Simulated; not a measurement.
# A scaling study of G0W0 on KH2N (P2_1/m), part 2 of 2

Aim: time one G0W0 calculation on KH2N (P2_1/m) in larger cells, without symmetry and on fewer threads.

G0W0 on LDA, plane waves, PAW. Known limits of the many-body steps: not at the basis limit; coarse k mesh.

So far. Step 7 (8 threads, 2×4×2 mesh): Against the run with 2×4×2 mesh, 116 empty bands, screening to 60 eV, the gap moves by +0.000 eV. Step 8 (16 atoms (1×2×1 cells), 2×2×2 mesh): The gap on the mesh goes from 1.70 eV to 3.36 eV, a correction of +1.66 eV. Between the two edge states, bare exchange in place of the xc potential would open the gap by 8.71 eV, and correlation takes back 7.05 eV.

### Step 9. 32 atoms (2×2×1 cells), 1×2×2 mesh

Contents of input.yaml:

```yaml
crystal:
  lattice:
    - [9.172, 0.0, 0.0]
    - [0.0, 7.808, 0.0]
    - [-0.6288733374, 0.0, 6.191142651]
  atoms:
    - { symbol: K, position: [0.114, 0.125, 0.295] }
    - { symbol: K, position: [0.386, 0.375, 0.705] }
    - { symbol: H, position: [0.145, 0.02, 0.88] }
    - { symbol: H, position: [0.355, 0.27, 0.12] }
    - { symbol: H, position: [0.355, 0.48, 0.12] }
    - { symbol: H, position: [0.145, 0.23, 0.88] }
    - { symbol: "N", position: [0.1445, 0.125, 0.778] }
    - { symbol: "N", position: [0.3555, 0.375, 0.222] }
    - { symbol: K, position: [0.114, 0.625, 0.295] }
    - { symbol: K, position: [0.386, 0.875, 0.705] }
    - { symbol: H, position: [0.145, 0.52, 0.88] }
    - { symbol: H, position: [0.355, 0.77, 0.12] }
    - { symbol: H, position: [0.355, 0.98, 0.12] }
    - { symbol: H, position: [0.145, 0.73, 0.88] }
    - { symbol: "N", position: [0.1445, 0.625, 0.778] }
    - { symbol: "N", position: [0.3555, 0.875, 0.222] }
    - { symbol: K, position: [0.614, 0.125, 0.295] }
    - { symbol: K, position: [0.886, 0.375, 0.705] }
    - { symbol: H, position: [0.645, 0.02, 0.88] }
    - { symbol: H, position: [0.855, 0.27, 0.12] }
    - { symbol: H, position: [0.855, 0.48, 0.12] }
    - { symbol: H, position: [0.645, 0.23, 0.88] }
    - { symbol: "N", position: [0.6445, 0.125, 0.778] }
    - { symbol: "N", position: [0.8555, 0.375, 0.222] }
    - { symbol: K, position: [0.614, 0.625, 0.295] }
    - { symbol: K, position: [0.886, 0.875, 0.705] }
    - { symbol: H, position: [0.645, 0.52, 0.88] }
    - { symbol: H, position: [0.855, 0.77, 0.12] }
    - { symbol: H, position: [0.855, 0.98, 0.12] }
    - { symbol: H, position: [0.645, 0.73, 0.88] }
    - { symbol: "N", position: [0.6445, 0.625, 0.778] }
    - { symbol: "N", position: [0.8555, 0.875, 0.222] }
kpoints:
  mp_grid: { grid: [1, 2, 2] }
hamiltonian:
  xc: lda
scf:
  occupations: { method: fixed }
gw:
  n_empty_bands: 464
  ecut_chi: 60.0
  qp_bands: [v1, c1]
  qp_kpoints: band_edges
  screening: { model: contour_deformation }
```

Run with:

```
> dft run input.yaml --threads 16 --pin off --max-ram 36864MiB --backend cpu --events-out ev --progress --plain --runs-dir out
```

Numbers of over 12 decimals in the logs are rounded to 6 here.

Log:

```text
[...]
Crystal: 32 atoms, lattice volume = 443.379 Å³
Basis set: ecut = 420 eV, 8653 PW (Γ)
Bands: 96, of which v1, the nominal top of the filled ones, is band 64 counted from 1 (63 counted from 0)
Symmetry: 16 space group operations
[...]
k-points: 4
[...]
1    65      5.3026    -6.0503    -3.6637   -10.8866  0.7807     6.5778     6.4753  root ?
     2    64      2.2951   -20.1205     3.5450   -15.8895  0.7205     1.5843     1.6091  root
     2    65      5.2068    -5.5456    -3.6205   -10.2507  0.7859     6.3709     6.2915  root
     3    64      2.2710   -20.1086     3.5485   -15.8620  0.7207     1.5470     1.5729  root
     3    65      6.0826    -6.1656    -3.7495   -11.1376  0.7747     7.4254     7.3050  root ?
[key lines of the parts left out:]
SCF converged after 7 iterations
Free energy (F): -15222.242139 eV
Fermi energy:    2.467502 eV
```

Wall time 23 s (16 threads of Arm Neoverse V2, shared host); peak memory 3.9 GiB; 5 min of CPU time.

Numbers from this step:

| Quantity | Value |
| --- | --- |
| bands summed | 528 |
| RPA ε∞ on this mesh (eigenvalues) | 2.354, 2.635, 4.369 |
| plane waves in the screening matrix | 465 |
| G0W0 gap on the mesh | 3.361 eV |
| k of the valence top | 0, 0, 0 |
| k of the conduction bottom | 0, 0, 0 |
| starting gap on the mesh | 1.704 eV |
| least direct G0W0 gap on the computed points | 3.361 eV |

The gap on the mesh goes from 1.70 eV to 3.36 eV, a correction of +1.66 eV. Between the two edge states, bare exchange in place of the xc potential would open the gap by 8.71 eV, and correlation takes back 7.05 eV.

### Step 10. 64 atoms (2×2×2 cells), 1×2×1 mesh

Contents of input.yaml:

```yaml
crystal:
  lattice:
    - [9.172, 0.0, 0.0]
    - [0.0, 7.808, 0.0]
    - [-1.2577466748, 0.0, 12.382285302]
  atoms:
    - { symbol: K, position: [0.114, 0.125, 0.1475] }
    - { symbol: K, position: [0.386, 0.375, 0.3525] }
    - { symbol: H, position: [0.145, 0.02, 0.44] }
    - { symbol: H, position: [0.355, 0.27, 0.06] }
    - { symbol: H, position: [0.355, 0.48, 0.06] }
    - { symbol: H, position: [0.145, 0.23, 0.44] }
    - { symbol: "N", position: [0.1445, 0.125, 0.389] }
    - { symbol: "N", position: [0.3555, 0.375, 0.111] }
    - { symbol: K, position: [0.114, 0.125, 0.6475] }
    - { symbol: K, position: [0.386, 0.375, 0.8525] }
    - { symbol: H, position: [0.145, 0.02, 0.94] }
    - { symbol: H, position: [0.355, 0.27, 0.56] }
    - { symbol: H, position: [0.355, 0.48, 0.56] }
    - { symbol: H, position: [0.145, 0.23, 0.94] }
    - { symbol: "N", position: [0.1445, 0.125, 0.889] }
    - { symbol: "N", position: [0.3555, 0.375, 0.611] }
    - { symbol: K, position: [0.114, 0.625, 0.1475] }
    - { symbol: K, position: [0.386, 0.875, 0.3525] }
    - { symbol: H, position: [0.145, 0.52, 0.44] }
    - { symbol: H, position: [0.355, 0.77, 0.06] }
    - { symbol: H, position: [0.355, 0.98, 0.06] }
    - { symbol: H, position: [0.145, 0.73, 0.44] }
    - { symbol: "N", position: [0.1445, 0.625, 0.389] }
    - { symbol: "N", position: [0.3555, 0.875, 0.111] }
    - { symbol: K, position: [0.114, 0.625, 0.6475] }
    - { symbol: K, position: [0.386, 0.875, 0.8525] }
    - { symbol: H, position: [0.145, 0.52, 0.94] }
    - { symbol: H, position: [0.355, 0.77, 0.56] }
    - { symbol: H, position: [0.355, 0.98, 0.56] }
    - { symbol: H, position: [0.145, 0.73, 0.94] }
    - { symbol: "N", position: [0.1445, 0.625, 0.889] }
    - { symbol: "N", position: [0.3555, 0.875, 0.611] }
    - { symbol: K, position: [0.614, 0.125, 0.1475] }
    - { symbol: K, position: [0.886, 0.375, 0.3525] }
    - { symbol: H, position: [0.645, 0.02, 0.44] }
    - { symbol: H, position: [0.855, 0.27, 0.06] }
    - { symbol: H, position: [0.855, 0.48, 0.06] }
    - { symbol: H, position: [0.645, 0.23, 0.44] }
    - { symbol: "N", position: [0.6445, 0.125, 0.389] }
    - { symbol: "N", position: [0.8555, 0.375, 0.111] }
    - { symbol: K, position: [0.614, 0.125, 0.6475] }
    - { symbol: K, position: [0.886, 0.375, 0.8525] }
    - { symbol: H, position: [0.645, 0.02, 0.94] }
    - { symbol: H, position: [0.855, 0.27, 0.56] }
    - { symbol: H, position: [0.855, 0.48, 0.56] }
    - { symbol: H, position: [0.645, 0.23, 0.94] }
    - { symbol: "N", position: [0.6445, 0.125, 0.889] }
    - { symbol: "N", position: [0.8555, 0.375, 0.611] }
    - { symbol: K, position: [0.614, 0.625, 0.1475] }
    - { symbol: K, position: [0.886, 0.875, 0.3525] }
    - { symbol: H, position: [0.645, 0.52, 0.44] }
    - { symbol: H, position: [0.855, 0.77, 0.06] }
    - { symbol: H, position: [0.855, 0.98, 0.06] }
    - { symbol: H, position: [0.645, 0.73, 0.44] }
    - { symbol: "N", position: [0.6445, 0.625, 0.389] }
    - { symbol: "N", position: [0.8555, 0.875, 0.111] }
    - { symbol: K, position: [0.614, 0.625, 0.6475] }
    - { symbol: K, position: [0.886, 0.875, 0.8525] }
    - { symbol: H, position: [0.645, 0.52, 0.94] }
    - { symbol: H, position: [0.855, 0.77, 0.56] }
    - { symbol: H, position: [0.855, 0.98, 0.56] }
    - { symbol: H, position: [0.645, 0.73, 0.94] }
    - { symbol: "N", position: [0.6445, 0.625, 0.889] }
    - { symbol: "N", position: [0.8555, 0.875, 0.611] }
kpoints:
  mp_grid: { grid: [1, 2, 1] }
hamiltonian:
  xc: lda
scf:
  occupations: { method: fixed }
gw:
  n_empty_bands: 928
  ecut_chi: 60.0
  qp_bands: [v1, c1]
  qp_kpoints: band_edges
  screening: { model: contour_deformation }
```

Log:

```text
[...]
Crystal: 64 atoms, lattice volume = 886.757 Å³
Basis set: ecut = 420 eV, 17299 PW (Γ)
Bands: 192, of which v1, the nominal top of the filled ones, is band 128 counted from 1 (127 counted from 0)
Symmetry: 32 space group operations
[...]
k-points: 2
[...]
k-point 1: bands = [... 124 lower, 2.2710, 2.2710, 2.2951, 2.2951, 5.2068, 5.2068, 6.0826, 6.0826, ... 60 higher]
[...]
0   128      2.4675   -20.4409     3.5355   -16.2431  0.7219     1.7828     1.8053  root
     0   129      4.1712    -5.1829    -3.5126    -9.6905  0.7921     5.2264     5.1662  root
     1   128      2.2951   -20.1205     3.5448   -15.8895  0.7205     1.5841     1.6089  root
     1   129      5.2068    -5.5456    -3.6206   -10.2507  0.7859     6.3708     6.2915  root
[key lines of the parts left out:]
SCF converged after 7 iterations
Free energy (F): -30444.484279 eV
Fermi energy:    2.467499 eV
```

The job ended after 90 s (16 threads; peak memory 8.3 GiB).

This step gave:

```yaml
bands_summed: 1056
rpa_eps_infinity_on_this_mesh_eigenvalues: 2.354, 2.636, 4.369
plane_waves_in_the_screening_matrix: 935
g0w0_gap_on_the_mesh: 3.361 eV
k_of_the_valence_top: 0, 0, 0
k_of_the_conduction_bottom: 0, 0, 0
starting_gap_on_the_mesh: 1.704 eV
least_direct_g0w0_gap_on_the_computed_points: 3.361 eV
```

The gap on the mesh goes from 1.70 eV to 3.36 eV, a correction of +1.66 eV. Between the two edge states, bare exchange in place of the xc potential would open the gap by 8.71 eV, and correlation takes back 7.05 eV.

### Step 11. 128 atoms (2×4×2 cells), 1×1×1 mesh

Contents of input.yaml:

```yaml
crystal:
  lattice:
    - [9.172, 0.0, 0.0]
    - [0.0, 15.616, 0.0]
    - [-1.2577466748, 0.0, 12.382285302]
  atoms:
    - { symbol: K, position: [0.114, 0.0625, 0.1475] }
    - { symbol: K, position: [0.386, 0.1875, 0.3525] }
    - { symbol: H, position: [0.145, 0.01, 0.44] }
    - { symbol: H, position: [0.355, 0.135, 0.06] }
    - { symbol: H, position: [0.355, 0.24, 0.06] }
    - { symbol: H, position: [0.145, 0.115, 0.44] }
    - { symbol: "N", position: [0.1445, 0.0625, 0.389] }
    - { symbol: "N", position: [0.3555, 0.1875, 0.111] }
    - { symbol: K, position: [0.114, 0.0625, 0.6475] }
    - { symbol: K, position: [0.386, 0.1875, 0.8525] }
    - { symbol: H, position: [0.145, 0.01, 0.94] }
    - { symbol: H, position: [0.355, 0.135, 0.56] }
    - { symbol: H, position: [0.355, 0.24, 0.56] }
    - { symbol: H, position: [0.145, 0.115, 0.94] }
    - { symbol: "N", position: [0.1445, 0.0625, 0.889] }
    - { symbol: "N", position: [0.3555, 0.1875, 0.611] }
    - { symbol: K, position: [0.114, 0.3125, 0.1475] }
    - { symbol: K, position: [0.386, 0.4375, 0.3525] }
    - { symbol: H, position: [0.145, 0.26, 0.44] }
    - { symbol: H, position: [0.355, 0.385, 0.06] }
    - { symbol: H, position: [0.355, 0.49, 0.06] }
    - { symbol: H, position: [0.145, 0.365, 0.44] }
    - { symbol: "N", position: [0.1445, 0.3125, 0.389] }
    - { symbol: "N", position: [0.3555, 0.4375, 0.111] }
    - { symbol: K, position: [0.114, 0.3125, 0.6475] }
    - { symbol: K, position: [0.386, 0.4375, 0.8525] }
    - { symbol: H, position: [0.145, 0.26, 0.94] }
    - { symbol: H, position: [0.355, 0.385, 0.56] }
    - { symbol: H, position: [0.355, 0.49, 0.56] }
    - { symbol: H, position: [0.145, 0.365, 0.94] }
    - { symbol: "N", position: [0.1445, 0.3125, 0.889] }
    - { symbol: "N", position: [0.3555, 0.4375, 0.611] }
    - { symbol: K, position: [0.114, 0.5625, 0.1475] }
    - { symbol: K, position: [0.386, 0.6875, 0.3525] }
    - { symbol: H, position: [0.145, 0.51, 0.44] }
    - { symbol: H, position: [0.355, 0.635, 0.06] }
    - { symbol: H, position: [0.355, 0.74, 0.06] }
    - { symbol: H, position: [0.145, 0.615, 0.44] }
    - { symbol: "N", position: [0.1445, 0.5625, 0.389] }
    - { symbol: "N", position: [0.3555, 0.6875, 0.111] }
    - { symbol: K, position: [0.114, 0.5625, 0.6475] }
    - { symbol: K, position: [0.386, 0.6875, 0.8525] }
    - { symbol: H, position: [0.145, 0.51, 0.94] }
    - { symbol: H, position: [0.355, 0.635, 0.56] }
    - { symbol: H, position: [0.355, 0.74, 0.56] }
    - { symbol: H, position: [0.145, 0.615, 0.94] }
    - { symbol: "N", position: [0.1445, 0.5625, 0.889] }
    - { symbol: "N", position: [0.3555, 0.6875, 0.611] }
    - { symbol: K, position: [0.114, 0.8125, 0.1475] }
    - { symbol: K, position: [0.386, 0.9375, 0.3525] }
    - { symbol: H, position: [0.145, 0.76, 0.44] }
    - { symbol: H, position: [0.355, 0.885, 0.06] }
    - { symbol: H, position: [0.355, 0.99, 0.06] }
    - { symbol: H, position: [0.145, 0.865, 0.44] }
    - { symbol: "N", position: [0.1445, 0.8125, 0.389] }
    - { symbol: "N", position: [0.3555, 0.9375, 0.111] }
    - { symbol: K, position: [0.114, 0.8125, 0.6475] }
    - { symbol: K, position: [0.386, 0.9375, 0.8525] }
    - { symbol: H, position: [0.145, 0.76, 0.94] }
    - { symbol: H, position: [0.355, 0.885, 0.56] }
    - { symbol: H, position: [0.355, 0.99, 0.56] }
    - { symbol: H, position: [0.145, 0.865, 0.94] }
    - { symbol: "N", position: [0.1445, 0.8125, 0.889] }
    - { symbol: "N", position: [0.3555, 0.9375, 0.611] }
    - { symbol: K, position: [0.614, 0.0625, 0.1475] }
    - { symbol: K, position: [0.886, 0.1875, 0.3525] }
    - { symbol: H, position: [0.645, 0.01, 0.44] }
    - { symbol: H, position: [0.855, 0.135, 0.06] }
    - { symbol: H, position: [0.855, 0.24, 0.06] }
    - { symbol: H, position: [0.645, 0.115, 0.44] }
    - { symbol: "N", position: [0.6445, 0.0625, 0.389] }
    - { symbol: "N", position: [0.8555, 0.1875, 0.111] }
    - { symbol: K, position: [0.614, 0.0625, 0.6475] }
    - { symbol: K, position: [0.886, 0.1875, 0.8525] }
    - { symbol: H, position: [0.645, 0.01, 0.94] }
    - { symbol: H, position: [0.855, 0.135, 0.56] }
    - { symbol: H, position: [0.855, 0.24, 0.56] }
    - { symbol: H, position: [0.645, 0.115, 0.94] }
    - { symbol: "N", position: [0.6445, 0.0625, 0.889] }
    - { symbol: "N", position: [0.8555, 0.1875, 0.611] }
    - { symbol: K, position: [0.614, 0.3125, 0.1475] }
    - { symbol: K, position: [0.886, 0.4375, 0.3525] }
    - { symbol: H, position: [0.645, 0.26, 0.44] }
    - { symbol: H, position: [0.855, 0.385, 0.06] }
    - { symbol: H, position: [0.855, 0.49, 0.06] }
    - { symbol: H, position: [0.645, 0.365, 0.44] }
    - { symbol: "N", position: [0.6445, 0.3125, 0.389] }
    - { symbol: "N", position: [0.8555, 0.4375, 0.111] }
    - { symbol: K, position: [0.614, 0.3125, 0.6475] }
    - { symbol: K, position: [0.886, 0.4375, 0.8525] }
    - { symbol: H, position: [0.645, 0.26, 0.94] }
    - { symbol: H, position: [0.855, 0.385, 0.56] }
    - { symbol: H, position: [0.855, 0.49, 0.56] }
    - { symbol: H, position: [0.645, 0.365, 0.94] }
    - { symbol: "N", position: [0.6445, 0.3125, 0.889] }
    - { symbol: "N", position: [0.8555, 0.4375, 0.611] }
    - { symbol: K, position: [0.614, 0.5625, 0.1475] }
    - { symbol: K, position: [0.886, 0.6875, 0.3525] }
    - { symbol: H, position: [0.645, 0.51, 0.44] }
    - { symbol: H, position: [0.855, 0.635, 0.06] }
    - { symbol: H, position: [0.855, 0.74, 0.06] }
    - { symbol: H, position: [0.645, 0.615, 0.44] }
    - { symbol: "N", position: [0.6445, 0.5625, 0.389] }
    - { symbol: "N", position: [0.8555, 0.6875, 0.111] }
    - { symbol: K, position: [0.614, 0.5625, 0.6475] }
    - { symbol: K, position: [0.886, 0.6875, 0.8525] }
    - { symbol: H, position: [0.645, 0.51, 0.94] }
    - { symbol: H, position: [0.855, 0.635, 0.56] }
    - { symbol: H, position: [0.855, 0.74, 0.56] }
    - { symbol: H, position: [0.645, 0.615, 0.94] }
    - { symbol: "N", position: [0.6445, 0.5625, 0.889] }
    - { symbol: "N", position: [0.8555, 0.6875, 0.611] }
    - { symbol: K, position: [0.614, 0.8125, 0.1475] }
    - { symbol: K, position: [0.886, 0.9375, 0.3525] }
    - { symbol: H, position: [0.645, 0.76, 0.44] }
    - { symbol: H, position: [0.855, 0.885, 0.06] }
    - { symbol: H, position: [0.855, 0.99, 0.06] }
    - { symbol: H, position: [0.645, 0.865, 0.44] }
    - { symbol: "N", position: [0.6445, 0.8125, 0.389] }
    - { symbol: "N", position: [0.8555, 0.9375, 0.111] }
    - { symbol: K, position: [0.614, 0.8125, 0.6475] }
    - { symbol: K, position: [0.886, 0.9375, 0.8525] }
    - { symbol: H, position: [0.645, 0.76, 0.94] }
    - { symbol: H, position: [0.855, 0.885, 0.56] }
    - { symbol: H, position: [0.855, 0.99, 0.56] }
    - { symbol: H, position: [0.645, 0.865, 0.94] }
    - { symbol: "N", position: [0.6445, 0.8125, 0.889] }
    - { symbol: "N", position: [0.8555, 0.9375, 0.611] }
kpoints:
  mp_grid: { grid: [1, 1, 1] }
hamiltonian:
  xc: lda
scf:
  occupations: { method: fixed }
gw:
  n_empty_bands: 1856
  ecut_chi: 60.0
  qp_bands: [v1, c1]
  qp_kpoints: band_edges
  screening: { model: contour_deformation }
```

Log:

```text
[...]
Crystal: 128 atoms, lattice volume = 1773.514 Å³
Basis set: ecut = 420 eV, 34681 PW (Γ)
Bands: 384, of which v1, the nominal top of the filled ones, is band 256 counted from 1 (255 counted from 0)
Symmetry: 64 space group operations
[...]
k-points: 1
[...]
--- Band table (eV) ---
  k-point 0: bands = [... 252 lower, 2.2951, 2.2951, 2.4265, 2.4675, 4.1712, 5.2068, 5.2068, 5.3026, ... 124 higher]
[...]
gw.qp_kpoints: band_edges: 1 of 1 stored k-point solved, in 1 pass; an edge of the gap read off the rows below is read off those points alone
[...]
0   256      2.4675   -20.4409     3.5355   -16.2431  0.7219     1.7828     1.8053  root
     0   257      4.1712    -5.1829    -3.5126    -9.6905  0.7921     5.2264     5.1662  root
[key lines of the parts left out:]
SCF converged after 7 iterations
Free energy (F): -60888.968558 eV
Fermi energy:    2.467503 eV
```

Run time: 3.8 min. Hardware: 16 threads; peak memory 16 GiB.

This step gave:

```yaml
bands_summed: 2112
rpa_eps_infinity_on_this_mesh_eigenvalues: 2.354, 2.636, 4.369
plane_waves_in_the_screening_matrix: 1873
g0w0_gap_on_the_mesh: 3.361 eV
k_of_the_valence_top: 0, 0, 0
k_of_the_conduction_bottom: 0, 0, 0
starting_gap_on_the_mesh: 1.704 eV
least_direct_g0w0_gap_on_the_computed_points: 3.361 eV
```

The gap on the mesh goes from 1.70 eV to 3.36 eV, a correction of +1.66 eV. Between the two edge states, bare exchange in place of the xc potential would open the gap by 8.71 eV, and correlation takes back 7.05 eV.

### Step 12. The runs together

A supercell on the folded mesh samples the same points as the primitive cell, so the gap should stay. Times are wall times on shared hardware, named with each run.

```
                    run   mesh  irreducible k  bands  screening plane waves  threads  gap (eV)     time  CPU time  host memory (GiB)
  8 atoms (1×1×1 cells)  2×4×2             12    132                    117       16     3.361    3.1 s      35 s               0.84
            no symmetry  2×4×2             12    132                    117       16     3.361      4 s      45 s                1.3
               1 thread  2×4×2             12    132                    117        1     3.361     22 s      22 s               0.35
              2 threads  2×4×2             12    132                    117        2     3.361     12 s      23 s               0.40
              4 threads  2×4×2             12    132                    117        4     3.361    6.8 s      25 s               0.49
              8 threads  2×4×2             12    132                    117        8     3.361    4.3 s      29 s               0.67
 16 atoms (1×2×1 cells)  2×2×2              8    264                    225       16     3.361    8.4 s   1.9 min                1.8
 32 atoms (2×2×1 cells)  1×2×2              4    528                    465       16     3.361     23 s     5 min                3.9
 64 atoms (2×2×2 cells)  1×2×1              2   1056                    935       16     3.361     90 s    18 min                8.3
128 atoms (2×4×2 cells)  1×1×1              1   2112                   1873       16     3.361  3.8 min    58 min                 16
```

### Step 13. Summary of results

```json
{"8 atoms (1×1×1 cells)": "3.1 s, gap 3.36 eV", "no symmetry": "4 s, gap 3.36 eV", "1 thread": "22 s, gap 3.36 eV", "2 threads": "12 s, gap 3.36 eV", "4 threads": "6.8 s, gap 3.36 eV", "8 threads": "4.3 s, gap 3.36 eV", "16 atoms (1×2×1 cells)": "8.4 s, gap 3.36 eV", "32 atoms (2×2×1 cells)": "23 s, gap 3.36 eV", "64 atoms (2×2×2 cells)": "90 s, gap 3.36 eV", "128 atoms (2×4×2 cells)": "3.8 min, gap 3.36 eV"}
```

What this shows: From 8 to 128 atoms the gap stays within 0.001 eV, while the time grows 73-fold. Over the last step it grows as about the power 1.4 of the size; fewer k points offset part of the fourth-power cost of the screening. Without symmetry the mesh holds 12 points in place of 12, the time changes by less than twofold and the gap changes by +0.000 eV. Going from 1 to 16 threads speeds the run 7.2-fold, an efficiency of about 45 %. The host was shared, so single times are good to a factor of about two.

[Paths, hosts, dates, memory and timing lines, banners, echoed tables and standing remarks are left out of the program output.]

[Logs are printed without paths, hosts, clocks, repeated set-up lines and the standing remarks that a program may print on its own settings, such as how far it seeks lower states.]

[Runs of the session that timed out or met a known fault of the program may be left out.]

[Cells called generated may have been cut or substituted from an entry of the Crystallography Open Database or the Materials Project.]

[Hosts, paths, dates, database ids (printed as entryN), source tags and the programs' standing remarks are cut or masked in the printed files.]
